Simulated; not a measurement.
# Ionisation potential and electron affinity of InSe (layers cut from the bulk crystal)

How far do hybrids and GW move each band edge of InSe (layers cut from the bulk crystal) on an absolute scale?

Method: density functionals and G0W0, plane waves, PAW, Coulomb interaction cut off across the vacuum.

## (1) The starting structure

The cell holds 4 atoms: 2 Se and 2 In. Cell: a = 4.028 Å, b = 4.028 Å, c = 34.000 Å, α = 90.0°, β = 90.0°, γ = 120.0°. It derives from InSe. Vacuum lies along c.

The structure was relaxed with PBE-D3(BJ). In the band run's own cell and settings the largest force is 0.07 eV/Å. The runs that relaxed it are not among those shown. The default PAW set here is soft_1. Its files were made with PBE. The Coulomb interaction is cut off across the vacuum.

## (2) PBE, 6×6×1 mesh

Levels along a band path, at the cheap level, show where the edges lie and whether the meshes to come will hold them.

This step: DFT, PBE, plane waves, PAW.

input.yaml reads:

```yaml
crystal:
  lattice:
    - [4.0283038166, 0.0, 0.0]
    - [-2.0141519083, 3.4886134394, 0.0]
    - [0.0, 0.0, 34.0]
  atoms:
    - { symbol: Se, position: [0.3333333333, 0.6666666667, 0.4208363843] }
    - { symbol: In, position: [0.6666666667, 0.3333333333, 0.4589065086] }
    - { symbol: In, position: [0.6666666667, 0.3333333333, 0.5410934914] }
    - { symbol: Se, position: [0.3333333333, 0.6666666667, 0.5791636157] }
  periodic: [true, true, false]
kpoints:
  mp_grid: { grid: [6, 6, 1] }
  band_path:
    path:
      - [0, 0, 0]
      - [0.5, 0, 0]
      - [0.3333333333333, 0.3333333333333, 0]
      - [0, 0, 0]
    npoints: 10
hamiltonian:
  xc: pbe
  pseudopotentials: { kind: paw, paw: { folder: "./paw" } }
scf:
  occupations: { method: fermi_dirac, width: 0.02 }
  n_extra_bands: 5
output:
  eigenvalues: true
  forces: true
  stress: true
  write_density: true
  write_potential: true
  elf: true
  volumetric_format: npy
```

Run with:

```console
$ dft run input.yaml --threads 3 --pin off --max-ram 92160MiB --backend cuda --events-out ev --progress --plain --runs-dir out --devices 1 --max-vram 13GiB
```

Numbers of over 12 decimals in the logs are rounded to 6 here.

What it wrote:

```text
scf.n_extra_bands = 5 over 29 filled bands (N_el = 58.0): the run solves 34 bands
GPUs: using 1 of 1 available (devices: 1).
Engine: dft, x86_64-unknown-linux-gnu
Pseudopotentials: kind: paw
Pseudopotential: Se, paw, valence charge 16, recommended cutoff 420 eV (normal), <dir>
Pseudopotential: In, paw, valence charge 13, recommended cutoff 420 eV (normal), <dir>
Functional definition: PBE
  parameter kappa = 0.804
  parameter beta = 0.066725
  exchange = pbe_x(kappa = kappa, mu = beta*pi^2/3)
  correlation = pbe_c(beta = beta)
device memory: the entry about to start is reckoned to put 6.1 GiB on a device that reports 71.3 GiB free (of which the cap on the GPU budget leaves the run 13.0 GiB)
GPU FFT provider: cuFFT
GPU libraries: cuBLAS 13.8.2, cuFFT 12.4.0, cuSOLVER 12.3.4
Crystal: 4 atoms, lattice volume = 477.809 Å³
Basis set: ecut = 420 eV, 9353 PW (Γ), exchange–correlation on 54×54×480 points (8 copies of the dense FFT grid, shifted against one another)
Bands: 34, of which v1, the nominal top of the filled ones, is band 29 counted from 1 (28 counted from 0)
Symmetry: 12 space group operations
Space group: P-6m2 (ITA 187), of the structure as read, at distance tolerance 7.8e-5 Å
k-points: 7 of 36 (time reversal used)
Non-local potential: Se, projectors of the file, l = 0: 2, l = 1: 2, l = 2: 3, l = 3: 1
Non-local potential: In, projectors of the file, l = 0: 2, l = 1: 2, l = 2: 2, l = 3: 1
PAW form: soft (Blöchl's): semilocal exchange-correlation on the pseudo side does not see the compensation charge
PAW one-centre angular grid: Se, 590 points (default); XC on 64 Gauss nodes
PAW one-centre angular grid: In, 590 points (default); XC on 64 Gauss nodes
Initial density: superposition of atomic densities (neutral atoms: chi_scale 0, normalization atom)
Initial wavefunctions: pseudopotential atomic-orbital guess
GPU buffer pool allocated for 174960 grid points (all kernels)
GPU transforms: local potential and band sums: pruned to the plane-wave sphere, on 27×27×225
Functional: x = pbe(κ = 0.804, μ = 0.219515), c = pbe(β = 0.066725)
SCF iter   1: F=—  HF=-22136.544026 eV  |F-HF|=—  |Δ(HF+E_count)|=         —  Δρ=1.46e-2  dr2=1.98e0  ethr=3.10e-3  ⟨swp⟩=14.0  Hψ=1354  notcnv=0
preconditioner: auto → Resta (q_TF=auto, 1.920 Å⁻¹)  ε∞=1.6  [insulator: Δε(μ)=1.709 eV  Ē_g=13.159 eV  σ=0.020 eV  W_gap=1.00  n_scr=62 (ndim 8)  ℏωp=10.5 eV  f_vac=0.731  D(μ)=0.00/eV (n_scr^D=0)  ε∞_Penn≈1.6  vacuum switching on, ρ_ref=1.3e-2 e/Å³]
SCF iter   2: F=—  HF=-22136.170961 eV  |F-HF|=—  |Δ(HF+E_count)|=   3.73e-1  Δρ=7.56e-3  dr2=6.86e-1  ethr=3.10e-3  ⟨swp⟩=4.3  Hψ=481  notcnv=0  defer=7
SCF iter   3: F=—  HF=-22136.087351 eV  |F-HF|=—  |Δ(HF+E_count)|=   8.36e-2  Δρ=4.43e-3  dr2=1.41e-1  ethr=1.18e-3  ⟨swp⟩=3.9  Hψ=419  notcnv=0  defer=7
SCF iter   4: F=—  HF=-22136.078490 eV  |F-HF|=—  |Δ(HF+E_count)|=   8.86e-3  Δρ=1.98e-3  dr2=2.42e-2  ethr=2.42e-4  ⟨swp⟩=2.7  Hψ=358  notcnv=0  defer=7
SCF iter   5: F=—  HF=-22136.076748 eV  |F-HF|=—  |Δ(HF+E_count)|=   1.74e-3  Δρ=4.40e-4  dr2=9.98e-4  ethr=4.17e-5  ⟨swp⟩=3.1  Hψ=427  notcnv=0  defer=7
SCF iter   6: F=—  HF=-22136.077020 eV  |F-HF|=—  |Δ(HF+E_count)|=   2.71e-4  Δρ=1.20e-4  dr2=4.88e-5  ethr=1.72e-6  ⟨swp⟩=3.3  Hψ=547  notcnv=0  defer=7
SCF iter   7: F=—  HF=-22136.077184 eV  |F-HF|=—  |Δ(HF+E_count)|=   1.65e-4  Δρ=3.77e-5  dr2=4.34e-6  ethr=8.42e-8  ⟨swp⟩=3.0  Hψ=426  notcnv=0  defer=6
SCF iter   8: F=—  HF=-22136.077202 eV  |F-HF|=—  |Δ(HF+E_count)|=   1.73e-5  Δρ=7.30e-6  dr2=2.55e-7  ethr=7.49e-9  ⟨swp⟩=2.9  Hψ=471  notcnv=0  defer=6
SCF iter   9: F=-22136.077201 eV  HF=-22136.077201 eV  |F-HF|=5.05e-8  |Δ(HF+E_count)|=   5.39e-7  Δρ=3.85e-6  dr2=3.89e-8  ethr=1.72e-10  ⟨swp⟩=21.7  Hψ=2831  notcnv=0
SCF 1 converged in 9 iterations: F = -22136.077201 eV  dr2 = 3.89e-8
[...]
device memory: the entry about to start is reckoned to put 4.1 GiB on a device that reports 74.7 GiB free (of which the cap on the GPU budget leaves the run 13.0 GiB)
NSCF: frozen V_eff on 31 k-points
WARN: The output density's exchange-correlation potential varies sharply where the density is thin. Do not read a vacuum level from v_tot or v_xc, or from such a field of the output density. On a cell that repeats whose density bears no net charge and no dipole along the vacuum's axis use v_es (v_loc + v_h of the components); under efield.dipole_correction with no amplitude use v_es + v_field, which holds any externa [...]
SCF converged after 9 iterations
Free energy (F): -22136.077201 eV
Harris-Foulkes:  -22136.077201 eV  (|F-HF|=5.05e-8)
Internal energy: -22136.077201 eV  (E = F + TS)
E sigma→0 (E₀):  -22136.077201 eV
Fermi energy:    -5.159811 eV
--- Per-component energies (eV) ---
  E_band       = -1634.489258
  E_kinetic    = 657.163690
  E_local      = -136197.251349  (includes V_loc(G=0)·N_el)
  E_nonlocal   = -54.369976
  E_hartree    = 67624.886731
  E_xc         = -455.128584
  E_vxc        = -358.158766  (∫ρ·V_xc dr)
  E_paw        = -12679.372982  (= ΣΔE_a)
  E_vpaw       = -931.654538  (= ΣTr[D̂ρ^β])
  E_aug_tail   = -0.000450  (compensation charges beyond the density's cutoff)
  E_ewald      = 58967.995719
  E_smearing   = -0.000000  (= −TS)
  E_closure    = 0.000000  (closes the sum)
  Σ components = -22136.077201   (vs F -22136.077201, Δ=0.00e0)
--- Forces (eV/Å), atoms counted from 1 ---
  atom   1  Se    -0.00000000    -0.00000000    -0.07313143
  atom   2  In     0.00000000     0.00000000    -0.06070126
  atom   3  In     0.00000000     0.00000000     0.06070126
  atom   4  Se    -0.00000000    -0.00000000     0.07313143
  max |Σ_I F_I| component: 3.98e-17 eV/Å
--- 2D stress c σ (N/m, compression-positive) ---
        1.101733      -0.000000       0.000000
       -0.000000       1.101733       0.000000
        0.000000       0.000000       0.000000
  P = ½ c Tr σ = 1.1017 N/m
--- Band table (eV; the first three rows and the last of 7) ---
  k-point 0: bands = [... 25 lower, -6.4382, -6.3646, -6.3646, -6.0586, -4.3656, -3.1482, -0.9146, -0.9146, ... 1 higher]
  k-point 1: bands = [... 25 lower, -7.3831, -6.7433, -6.6354, -5.9900, -3.4513, -2.4829, -1.5791 (-1.5791°), -0.7131, ... 1 higher]
  k-point 2: bands = [... 25 lower, -7.6801, -7.2545, -7.0966, -6.3294, -3.4732, -3.3496, -1.4472, -1.1609, ... 1 higher]
  k-point 6: bands = [... 25 lower, -8.7165, -7.7046, -7.2468, -7.0580, -3.4145, -2.8806, -1.9436, -0.9341, ... 1 higher]
  ° read free of the cell's end (the report's vacuum.weakly_bound_levels)
```

Run time: 25 s. Hardware: 1 × NVIDIA H100 80GB HBM3 (shared by 6 runs) with 3 threads of AMD EPYC 7R13 (Zen 3), shared host; peak memory 1.1 GiB.

The column dr2 measures how far the density is from self-consistency, as an energy; F and HF (Harris–Foulkes) agree once it is small.

This step gave:

```
filled bands                    : 29
gap                             : 1.622 eV
valence top at                  : k = (0.100, 0.100, 0.000)
conduction bottom at            : Γ
least direct gap                : 1.693 eV
cell height                     : 34 Å
thickness between outer atoms   : 5.383 Å
ionisation potential (top face) : 5.987 eV
electron affinity (top face)    : 4.366 eV
```

The gap is indirect, with the least direct gap 0.07 eV higher.

The planar mean of the electrostatic potential energy by height above the sheet's middle:

```
height above the sheet's middle (Å)  planar mean of the electrostatic potential energy (eV)
                                 -7                                                 -1.4e-4
                                 -6                                                -0.00245
                                 -5                                                 -0.0432
                                 -4                                                  -0.808
                                 -3                                                   -6.24
                                 -2                                                   -11.7
                                 -1                                                   -10.3
                                  0                                                   -2.91
                                  1                                                   -10.3
                                  2                                                   -11.7
                                  3                                                   -6.24
                                  4                                                  -0.808
                                  5                                                 -0.0432
                                  6                                                -0.00245
                                  7                                                 -1.4e-4
```

## (3) r2SCAN, 6×6×1 mesh

The meta-GGA depends on the orbitals through the kinetic-energy density, which usually opens the gap somewhat.

This step: DFT, r2SCAN, plane waves, PAW.

input.yaml, the sections that differ from step 2:

```yaml
kpoints:
  mp_grid: { grid: [6, 6, 1] }
  band_path:
    path:
      - [0.0, 0.0, 0.0]
      - [0.5, 0.0, 0.0]
      - [0.3333333333, 0.3333333333, 0.0]
      - [0.1, 0.1, 0.0]
    npoints: 1
hamiltonian:
  xc: r2scan
  pseudopotentials: { kind: paw, paw: { folder: "./paw" } }
scf:
  occupations: { method: fixed }
  n_extra_bands: 5
# crystal, output: as in step 2
```

What it wrote:

```text
[...]
GPUs: using 1 of 1 available (devices: 1).
[...]
GPU FFT provider: cuFFT
GPU libraries: cuBLAS 13.8.2, cuFFT 12.4.0, cuSOLVER 12.3.4
Crystal: 4 atoms, lattice volume = 477.809 Å³
Basis set: ecut = 500 eV, 12225 PW (Γ), exchange–correlation on 120×120×1000 points (64 copies of the dense FFT grid, shifted against one another)
Bands: 34, of which v1, the nominal top of the filled ones, is band 29 counted from 1 (28 counted from 0)
Symmetry: 12 space group operations
[...]
k-points: 7 of 36 (time reversal used)
[...]
GPU buffer pool allocated for 225000 grid points (all kernels)
[...]
SCF iter   1: F=—  HF=-22182.987448 eV  |F-HF|=—  |Δ(HF+E_count)|=         —  Δρ=1.56e-2  dr2=2.29e0  dr2_τ=2.89e-2  ethr=3.10e-3  ⟨swp⟩=6.7  Hψ=968  notcnv=0  defer=21
[...]
atom   1  Se     0.00000000    -0.00000000     0.18577740
  atom   2  In     0.00000000     0.00000000    -0.18547959
  atom   3  In     0.00000000     0.00000000     0.18547959
  atom   4  Se     0.00000000    -0.00000000    -0.18577740
  max |Σ_I F_I| component: 4.26e-17 eV/Å
--- 2D stress c σ (N/m, compression-positive) ---
       -0.297367       0.000000       0.000000
        0.000000      -0.297367       0.000000
        0.000000       0.000000       0.000000
  P = ½ c Tr σ = -0.2974 N/m
--- Band table (eV; the first three rows and the last of 7) ---
  k-point 0: bands = [... 25 lower, -6.7858, -6.7098, -6.7098, -6.3475, -4.2445, -2.9394, -0.8557, -0.8557, ... 1 higher]
  k-point 1: bands = [... 25 lower, -7.7339, -7.0967, -6.9858, -6.2946, -3.3631, -2.3821, -1.4372 (-1.4372°), -0.6604, ... 1 higher]
  k-point 2: bands = [... 25 lower, -8.0397, -7.6211, -7.4587, -6.6526, -3.4725, -3.2740, -1.3128, -1.0299, ... 1 higher]
  k-point 6: bands = [... 25 lower, -9.1034, -8.0701, -7.6103, -7.4095, -3.4933, -2.8082, -1.9123, -0.8203, ... 1 higher]
  ° read free of the cell's end (the report's vacuum.weakly_bound_levels)
[key lines of the parts left out:]
SCF converged after 9 iterations
Free energy (F): -22182.694690 eV
Fermi energy:    -6.294572 eV
```

Wall time 18 s (1 × NVIDIA H100 80GB HBM3 (shared by 6 runs) with 3 threads); peak memory 1.6 GiB; 8.5 s of CPU time.

Numbers from this step:

- gap: 2.048 eV
- valence top at: k = (0.100, 0.100, 0.000)
- conduction bottom at: Γ
- least direct gap: 2.103 eV
- cell height: 34 Å
- thickness between outer atoms: 5.383 Å
- ionisation potential (top face): 6.292 eV
- electron affinity (top face): 4.244 eV

The gap stands +0.43 eV against PBE.

## (4) HSE06, 6×6×1 mesh

The screened hybrid is the usual rung above semilocal functionals: a quarter of exact exchange, cut off beyond a few ångström.

This step: DFT, HSE06, plane waves, PAW.

Changes to input.yaml since step 3:

```diff
@@ -21,3 +21,3 @@
 hamiltonian:
-  xc: r2scan
+  xc: hse06
   pseudopotentials: { kind: paw, paw: { folder: "./paw" } }
@@ -26,6 +26,5 @@
   n_extra_bands: 5
+  convergence: { dr2_threshold: 1.0e-10 }
 output:
   eigenvalues: true
-  forces: true
-  stress: true
   write_density: true
```

What it wrote:

```text
[...]
GPUs: using 1 of 1 available (devices: 1).
[...]
davidson cushion auto → on  (no smearing: the cushion is to keep the highest requested band from converging to the state above it; pin scf.eigensolver.cushion to override)
[...]
GPU FFT provider: cuFFT
GPU libraries: cuBLAS 13.8.2, cuFFT 12.4.0, cuSOLVER 12.3.4
Crystal: 4 atoms, lattice volume = 477.809 Å³
Basis set: ecut = 420 eV, 9353 PW (Γ)
[...]
k-point 0: bands = [... 25 lower, -7.0678, -6.9881, -6.9881, -6.5944, -4.1353, -2.8791, -0.5704, -0.5704, ... 1 higher]
  k-point 1: bands = [... 25 lower, -8.0868, -7.3978, -7.2836, -6.5402, -3.1789, -2.2316, -1.2632, -0.3802, ... 1 higher]
  k-point 2: bands = [... 25 lower, -8.4329, -7.9555, -7.7900, -6.9045, -3.3525, -3.0583, -1.1850, -0.8725, ... 1 higher]
  k-point 6: bands = [... 25 lower, -9.5527, -8.4731, -7.9831, -7.6704, -3.3625, -2.5403, -1.7414, -0.6398, ... 1 higher]
  the weakly bound empty levels are not read free of the cell's end (exact_exchange)
[key lines of the parts left out:]
Free energy (F): -22147.097382 eV
Fermi energy:    -6.540171 eV
```

The job ended after 59 s (1 × NVIDIA H100 80GB HBM3 (shared by 6 runs) with 3 threads; peak memory 1.8 GiB).

Numbers from this step:

```yaml
gap: 2.402 eV
valence_top_at: k = (0.100, 0.100, 0.000)
conduction_bottom_at: Γ
least_direct_gap: 2.459 eV
ionisation_potential_top_face: 6.538 eV
electron_affinity_top_face: 4.135 eV
```

The gap stands +0.78 eV against PBE.

## (5) PBE0, 6×6×1 mesh

PBE0 keeps its quarter of exact exchange at all distances, which suits crystals with ε∞ near 4 best.

This step: DFT, PBE0, plane waves, PAW.

Changes to input.yaml since step 4:

```diff
@@ -21,3 +21,3 @@
 hamiltonian:
-  xc: hse06
+  xc: pbe0
   pseudopotentials: { kind: paw, paw: { folder: "./paw" } }
@@ -26,3 +26,2 @@
   n_extra_bands: 5
-  convergence: { dr2_threshold: 1.0e-10 }
 output:
```

What it wrote:

```text
[...]
GPUs: using 1 of 1 available (devices: 1).
[...]
GPU FFT provider: cuFFT
GPU libraries: cuBLAS 13.8.2, cuFFT 12.4.0, cuSOLVER 12.3.4
Crystal: 4 atoms, lattice volume = 477.809 Å³
Basis set: ecut = 420 eV, 9353 PW (Γ)
Bands: 34, of which v1, the nominal top of the filled ones, is band 29 counted from 1 (28 counted from 0)
Symmetry: 12 space group operations
[...]
k-points: 7 of 36 (time reversal used)
[...]
k-point 0: bands = [... 25 lower, -7.4188, -7.3347, -7.3347, -6.9513, -3.8362, -2.5592, -0.2075, -0.2075, ... 1 higher]
  k-point 1: bands = [... 25 lower, -8.4613, -7.7547, -7.6363, -6.8927, -2.8511, -1.8960, -0.9114, -0.0539, ... 1 higher]
  k-point 2: bands = [... 25 lower, -8.8182, -8.3223, -8.1522, -7.2591, -3.0301, -2.7183, -0.8346, -0.5178, ... 1 higher]
  k-point 6: bands = [... 25 lower, -9.9544, -8.8635, -8.3558, -8.0332, -3.0404, -2.1851, -1.3909, -0.2784, ... 1 higher]
  the weakly bound empty levels are not read free of the cell's end (exact_exchange)
[key lines of the parts left out:]
Free energy (F): -22145.560673 eV
Fermi energy:    -6.892683 eV
```

The job ended after 44 s (1 × NVIDIA H100 80GB HBM3 (shared by 6 runs) with 3 threads; peak memory 1.7 GiB).

This step gave:

```
gap                             : 3.054 eV
valence top at                  : k = (0.100, 0.100, 0.000)
conduction bottom at            : Γ
least direct gap                : 3.115 eV
ionisation potential (top face) : 6.890 eV
electron affinity (top face)    : 3.836 eV
```

The gap stands +1.43 eV against PBE.

## (6) G0W0@PBE, 156 bands, 6×6×1 mesh

G0W0 replaces the xc potential by the self-energy, built once from these orbitals. Only a window of levels is corrected, while the sums run over the empty bands that the input names.

This step: G0W0 on PBE, plane waves, PAW.

input.yaml reads:

```yaml
crystal:
  lattice:
    - [4.0283038166, 0.0, 0.0]
    - [-2.0141519083, 3.4886134394, 0.0]
    - [0.0, 0.0, 34.0]
  atoms:
    - { symbol: Se, position: [0.3333333333, 0.6666666667, 0.4208363843] }
    - { symbol: In, position: [0.6666666667, 0.3333333333, 0.4589065086] }
    - { symbol: In, position: [0.6666666667, 0.3333333333, 0.5410934914] }
    - { symbol: Se, position: [0.3333333333, 0.6666666667, 0.5791636157] }
  periodic: [true, true, false]
kpoints:
  mp_grid: { grid: [6, 6, 1] }
hamiltonian:
  xc: pbe
  pseudopotentials: { kind: paw, paw: { folder: "./paw" } }
scf:
  occupations: { method: fixed }
gw:
  n_empty_bands: 127
  ecut_chi: 24.0
  qp_bands: [v2, c2]
  qp_kpoints: band_edges
  screening: { model: contour_deformation }
```

What it wrote:

```text
GPUs: using 1 of 1 available (devices: 1).
[...]
GPU FFT provider: cuFFT
GPU libraries: cuBLAS 13.8.2, cuFFT 12.4.0, cuSOLVER 12.3.4
Crystal: 4 atoms, lattice volume = 477.809 Å³
Basis set: ecut = 420 eV, 9353 PW (Γ)
Bands: 35, of which v1, the nominal top of the filled ones, is band 29 counted from 1 (28 counted from 0)
Symmetry: 12 space group operations
[...]
k-points: 7 of 36 (time reversal used)
[...]
1    31     -2.4828    -7.4190    -3.1352   -11.5024  0.7722    -1.5108    -1.5347  root
[...]
6    28     -7.2467   -16.8304     2.5953   -13.9286  0.7171    -7.5570    -7.5531  root
     6    29     -7.0579   -14.8617     1.8042   -12.7882  0.7517    -7.3291    -7.3272  root
     6    30     -3.4144    -6.9348    -2.7880   -10.3081  0.7745    -2.8205    -2.8291  root
     6    31     -2.8805   -10.4005    -2.8797   -14.5839  0.7655    -1.5148    -1.5768  root
[key lines of the parts left out:]
SCF converged after 9 iterations
Free energy (F): -22136.077138 eV
Fermi energy:    -5.989945 eV
```

Run time: 31 s. Hardware: 1 × NVIDIA H100 80GB HBM3 (shared by 6 runs) with 3 threads; peak memory 1.3 GiB.

Numbers from this step:

```
bands summed                                 : 156
plane waves in the screening matrix          : 141
G0W0 gap on the mesh                         : 2.834 eV
k of the valence top                         : 0, 0.1667, 0
k of the conduction bottom                   : 0, 0, 0
starting gap on the mesh                     : 1.624 eV
least direct G0W0 gap on the computed points : 2.939 eV
```

The gap on the mesh goes from 1.62 eV to 2.83 eV, a correction of +1.21 eV. Between the two edge states, bare exchange in place of the xc potential would open the gap by 5.31 eV, and correlation takes back 4.10 eV.

[end of part 1 of 2]

[Paths, hosts, dates, memory and timing lines, banners, echoed tables and standing remarks are left out of the program output.]

[Logs are printed without paths, hosts, clocks, repeated set-up lines and the standing remarks that a program may print on its own settings, such as how far it seeks lower states.]

[Runs of the session that timed out or met a known fault of the program may be left out.]

[Cells called generated may have been cut or substituted from an entry of the Crystallography Open Database or the Materials Project.]

[Hosts, paths, dates, database ids (printed as entryN), source tags and the programs' standing remarks are cut or masked in the printed files.]
